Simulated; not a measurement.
# NaCl (Fm-3m): V_Na, q = −1, part 2 of 2

Aim: the structure, spin and electronic states of V_Na in NaCl (Fm-3m) with charge −1. The model is a cell of 54 host atoms with 1 Na taken out.

Plane-wave PAW DFT, PBEsol; relaxation and single points of a defect supercell at fixed charge in a uniform background.

So far: The starting structure; Relaxing the atoms, PBEsol.

## 3. Single point

Level of this step: plane-wave PAW DFT, PBEsol; single point of a charged defect supercell on the structure relaxed with PBEsol; PAW set soft_1.

Defect states can disperse in a cell of this size, so the energy is taken again at a 2×2×2 shifted mesh, on the relaxed structure. This run also reports how far each state near the gap is spread.

The sampling is now a 2×2×2 shifted mesh.

The input, qm1.point/input.yaml:

```yaml
crystal:
  checkpoint: "../qm1.relax.run"
  host: checkpoint
total_charge: -1
basis:
  ecutwfc: 420
  xc_grid: 2
hamiltonian:
  xc: pbesol
  pseudopotentials: { kind: paw, paw: { folder: soft_1 }, xc_functional: pbe }
kpoints:
  mp_grid: { grid: [2, 2, 2], shift: [0.5, 0.5, 0.5] }
scf:
  occupations: { method: fermi_dirac, width: 0.01 }
  max_iter: 60
output:
  forces: true
  eigenvalues: true
  charged_corrections:
    epsilon: 2.56
    static_epsilon: 6.02
    defect_position: [0.666667, 0.666667, 0.333333]
  eigenstates: { localisation: true }
  populations: true
  band_densities: [{ bands: [v1, v1] }, { bands: [c1, c1] }]
  write_density: true
  write_potential: true
  volumetric_format: npy
  elf: true
checkpoint:
  read: "../qm1.relax.run"
  write: "../qm1.point.run"
  compress: false
  write_wavefunctions: false
  write_every: 100000
```

Started as:

```
> dft run input.yaml --threads 4 --pin off --max-ram 15073MiB --backend cpu --events-out ev --progress --plain --runs-dir out
```

Numbers of over 12 decimals in the logs are rounded to 6 here.

The program printed:

```text
[...]
crystal.checkpoint: the structure is that of <dir>, a `relax` run, at its step 4: its result, under pbesol at a charge of -1 e; 53 atoms read, 0 with a starting moment; crystal.structure_sha256 for this input is
[...]
Crystal: 53 atoms, lattice volume = 1186.628 Å³
Basis set: ecut = 420 eV, 23289 PW (Γ), exchange–correlation on 160×160×160 points (8 copies of the dense FFT grid, shifted against one another)
Bands: 265, of which v1, the nominal top of the filled ones, is band 212 counted from 1 (211 counted from 0)
Symmetry: 1 space group operations
[...]
k-points: 4 of 8 (time reversal used)
[...]
SCF iter   5: F=-67105.817584 eV  HF=-67105.817584 eV  |F-HF|=4.04e-8  |Δ(HF+E_count)|=   2.97e-7  Δρ=2.03e-6  dr2=4.11e-8  ethr=2.36e-11  ⟨swp⟩=20.0  Hψ=9353  notcnv=0
SCF 1 converged in 5 iterations: F = -67105.817584 eV  dr2 = 4.11e-8
[...]
SCF converged after 5 iterations
Free energy (F): -67105.817584 eV
[...]
Internal energy: -67105.817584 eV  (E = F + TS)
E sigma→0 (E₀):  -67105.817584 eV
Fermi energy:    3.695783 eV
[...]
--- Forces (eV/Å), atoms counted from 1 ---
  atom   1  Na    -0.00085275    -0.00124015    -0.00329356
  atom   2  Cl    -0.00323942    -0.00044542     0.00096478
  [... 25 atoms left out ...]
  atom  28  Cl    -0.00090748     0.00167223     0.00557371
  [... 3 atoms left out ...]
  atom  32  Cl     0.00100099     0.00838101     0.00093861
  atom  33  Na    -0.00237574     0.00154080     0.00509766
  atom  34  Cl    -0.00450499    -0.00090971    -0.00202382
  [... 9 atoms left out ...]
  atom  44  Cl     0.00462892     0.00101174     0.00223474
  atom  45  Na     0.00003118    -0.00076126     0.00023208
  atom  46  Cl     0.00080462    -0.00545550    -0.00065800
  atom  47  Na     0.00078871     0.00056463    -0.00034279
  [... 1 atom left out ...]
  atom  49  Na     0.00056385    -0.00162352    -0.00037100
  atom  50  Cl     0.00043660    -0.00002349    -0.00549465
  [... 3 atoms left out ...]
  max |Σ_I F_I| component: 1.17e-5 eV/Å
--- Charged-cell corrections in eV (Makov–Payne, q = -1.000 e, ε = 2.560 of the electrons, 6.020 with the ions) ---
[...]
E_corr1          = +0.767273  (monopole, q²α_M/2εL)
  F Makov-Payne    = n/a  (the rows are of the electrons' constant alone; dft place-levels tells what screens the charge)
[...]
--- Band table (eV) ---
[...]
[... further k-points left out ...]
--- Löwdin populations: 53 sites ---
  site symbol       q [e]
     0     Na      8.3219
     1     Cl      7.6543
  [... 25 atoms left out ...]
    27     Cl      7.6609
  [... 3 atoms left out ...]
    31     Cl      7.6610
    32     Na      8.3142
    33     Cl      7.6609
  [... 9 atoms left out ...]
    43     Cl      7.6609
    44     Na      8.3141
    45     Cl      7.6609
    46     Na      8.3141
  [... 1 atom left out ...]
    48     Na      8.3141
    49     Cl      7.6609
  [... 3 atoms left out ...]
  spilling = 0.002514 (of n_electrons = 424.000000)
--- Band densities, each state counted as filled ---
  window                                       electrons  max residual (eV)  cut levels
  bands: [v1, v1]                               2.000000             1.4e-9           1
  bands: [c1, c1]                               2.000000             3.4e-4           0
```

The job ended after 58 s (4 threads of Intel Xeon Platinum 8559C (Emerald Rapids), shared host; peak memory 5.2 GiB; 3.6 min of CPU time).

Under PBEsol at a 2×2×2 shifted mesh the largest force component on this structure is 0.01 eV/Å.

States next to the filling edge at the first k-point, on the run's own zero (eigenstates.tsv). The participation number counts the atoms that a state is spread over, of 53; bands count from 0.

```
spin  band  energy (eV)  occupation  participation  largest share on  share
both   206        0.877        2.00           14.2              Cl32   0.11
both   207        0.968        2.00           11.2              Cl32   0.12
both   208        1.081        2.00            8.2              Cl34   0.18
both   209        1.081        2.00            8.2              Cl46   0.23
both   210        1.097        2.00           11.8              Cl28   0.15
both   211        1.097        2.00           11.7              Cl44   0.17
both   212        6.276        0.00           52.1              Na17   0.02
both   213        7.515        0.00           52.3              Na25   0.03
both   214        7.997        0.00           47.2               Cl6   0.05
both   215        7.998        0.00           48.4              Cl40   0.03
both   216        7.998        0.00           47.9               Cl8   0.03
```

Under PBEsol at the first k-point of a 2×2×2 shifted mesh, the highest filled state is spread over 12 of 53 atoms, and the lowest empty one, 5.18 eV above it, is spread over 52 of 53 atoms.

Löwdin populations of the atoms near the centre, and their excess over far atoms of the same element, which can also hold differences between inequivalent host sites (the log counts sites from 0):

```
atom  distance from the centre (Å)  electrons  excess
Cl44                          2.91      7.661   0.007
Cl28                          2.91      7.661   0.007
Cl32                          2.92      7.661   0.007
Cl34                          2.92      7.661   0.007
Cl46                          2.92      7.661   0.007
Cl50                          2.93      7.661   0.007
Na49                          3.87      8.314  -0.005
Na45                          3.87      8.314  -0.005
```

Smooth density of the highest filled band in the ac plane at fractional y = 0.667, through the centre, with atoms of Na within 0.45 Å of it.

Ten steps, logarithmic in the rise over the least value, from '0' (0.00 × 1e-3 Å⁻³) to '9' (1.58 × 1e-3 Å⁻³), each cell a mean:
```
322333310001000122321243001221101
122334332100000023333221111233210
233322233210010012222222222233321
244320123331122112221001222123321
133321123432233322222111222111111
012233333332123332122222333210000
000234432221012222100222333210000
200012332144201222211452122210001
110001221014423456543353000111100
000012332101234678876432101233210
010002333213455679998655541134321
122111233223677778998777875213321
233222222114689987787778998631110
133322321003589998665557999864100
123321222121367898653225789875312
522210122145345777642001467776435
431221122224424678764201357787633
101222223320013689997533457899863
211122223321011468999766767899875
222221112321122136898778888788875
223332101111233312567668999876664
112333100000133431134457899875443
101222100000012221001334677765333
411122100011000111101453234443225
```
Columns run along a (11.9 Å), rows up along c (11.9 Å). Atoms in or near the plane, at fractional coordinates: Na at (0.99, 0.01), Na at (0.99, 0.33), Na at (0.00, 0.67), Na at (0.33, 0.00), Na at (0.34, 0.33), Na at (0.34, 0.66), Na at (0.67, 0.01), Na at (0.67, 0.66).

Smooth density of the lowest empty band in the ac plane at fractional y = 0.667, through the centre, with atoms of Na within 0.45 Å of it.

Ten steps, logarithmic in the rise over the least value, from '0' (0.52 × 1e-3 Å⁻³) to '9' (7.42 × 1e-3 Å⁻³), each cell a mean:
```
854676677559736766665476266666655
556776666765456766666654566666666
777777666677777766666677777666666
667777766666666776666666666666666
666667777776666666777666666677777
776666777766666666766666666677766
467666776444566666652446666667625
965776676389646666653895566666639
873676666558715665654586266666655
545676666653225655555421366666666
667776666666656555445555566665566
666677666666655554434445556666666
666666766666555444333334445666666
666666676656654433332223334566666
466666676243455433222222234455404
946766676389635543322111223455449
864676666648705554322111223345535
335676666664345654332222223344555
666776666666666665443332333444556
666666666666666666554443334445556
666666777766665566665554444555666
666666777666665566665455544556555
456666676254566666650534555566405
955666676499656666653896466666549
```
Columns run along a (11.9 Å), rows up along c (11.9 Å). Atoms in or near the plane, at fractional coordinates: Na at (0.99, 0.01), Na at (0.99, 0.33), Na at (0.00, 0.67), Na at (0.33, 0.00), Na at (0.34, 0.33), Na at (0.34, 0.66), Na at (0.67, 0.01), Na at (0.67, 0.66).

Valence density in the ac plane at fractional y = 0.667, through the centre, with atoms of Na within 0.45 Å of it. It is the smooth field of the valence electrons, not physical close to the nuclei.

Values in e/Å³, 13 rows by 16 columns, each cell a mean:
```
 4  0  0  0  0  6  2  0  0  0  2  3  0  0  0  1
 0  0  0  0  0  0  0  0  0  0  0  0  0  0  0  0
 0  0  0  0  0  0  0  0  0  0  0  0  0  0  0  0
 2  0  0  0  1  3  0  0  0  0  3  0  0  0  0  3
10  0  0  0  1 12  3  0  0  0 10  6  0  0  0  4
 0  0  0  0  0  0  0  0  0  0  0  0  0  0  0  0
 0  0  0  0  0  0  0  0  0  0  0  0  0  0  0  0
 0  0  0  0  0  1  0  0  0  0  0  0  0  0  0  1
 9  0  0  0  1 13  2  0  0  0  0  0  0  0  0  8
 2  0  0  0  0  1  1  0  0  0  0  0  0  0  0  0
 0  0  0  0  0  0  0  0  0  0  0  0  0  0  0  0
 0  0  0  0  0  0  0  0  0  0  0  0  0  0  0  0
 6  0  0  0  2  9  1  0  0  1 10  3  0  0  0  8
```
Columns run along a (11.9 Å), rows up along c (11.9 Å). Atoms in or near the plane, at fractional coordinates: Na at (0.99, 0.01), Na at (0.99, 0.33), Na at (0.00, 0.67), Na at (0.33, 0.00), Na at (0.34, 0.33), Na at (0.34, 0.66), Na at (0.67, 0.01), Na at (0.67, 0.66).

From the caveats of place-levels on the PBEsol run of this state at a 2×2×2 shifted mesh, each cut to its opening words:

- charge −1: it parts from the run at its places by a charge that spreads by about 3 Å along one vector (1.7 Å or more is wide), by its potential at epsilon 2.56, taken for [...]
- charge −1: its alignment with the host at atomic sites is doubtful: the cell is too small to show whether the defect's potential has decayed: take a larger one

## 4. Results

```json
{
  "charge": "−1",
  "total moment": "none, the run has no spin polarisation",
  "energy gained in the first finished relaxation of this state as set up": "0.39 eV, from the randomly displaced start",
  "largest displacement from the ideal sites": "0.12 Å",
  "atoms nearest to the centre": "Cl 2.91, Cl 2.91, Cl 2.92, Cl 2.92, Cl 2.92, Cl 2.93 Å",
  "highest filled state at the first k-point": "spread over 12 of 53 atoms",
  "lowest empty state at the first k-point": "5.18 eV above it, spread over 52 of 53 atoms"
}
```

At charge −1 the cell relaxes by 0.39 eV from its start (a figure that depends in part on that start) in its first finished relaxation; after the last one (PBEsol) atoms stand up to 0.12 Å from the ideal sites; at the first k-point the highest filled state is spread over 12 of 53 atoms and the lowest empty one lies 5.18 eV above it. place-levels (PBEsol) holds charge −1 at 0 μB, and puts (0/−1) at 0.35 eV above the valence top, with a gap of 5.01 eV. The energy fell by 0.395 eV from the randomly displaced start; against the sites as typed, Cl32 ends farthest off, by 0.12 Å, once the mean shift is taken out. Against a neutral run at the same places, place-levels reads the difference in charge as wide (3.04 Å where it is widest against the cell, wide from 1.68 Å); the carrier so read can be that of either run. What this leaves open: PBEsol makes the gap too small and tends to spread out bound carriers.

[Logs are printed without paths, hosts, clocks, repeated set-up lines and the standing remarks that a program may print on its own settings, such as how far it seeks lower states.]

[Hosts, paths, dates, database ids (printed as entryN), source tags and the programs' standing remarks are cut or masked in the printed files.]

[A defect's name tells the site on which it was built; relaxed atoms can leave that site.]

[For some hosts the program warned that the k-mesh of the response run may be too coarse for force constants and the static dielectric constant; such warnings are not shown here.]
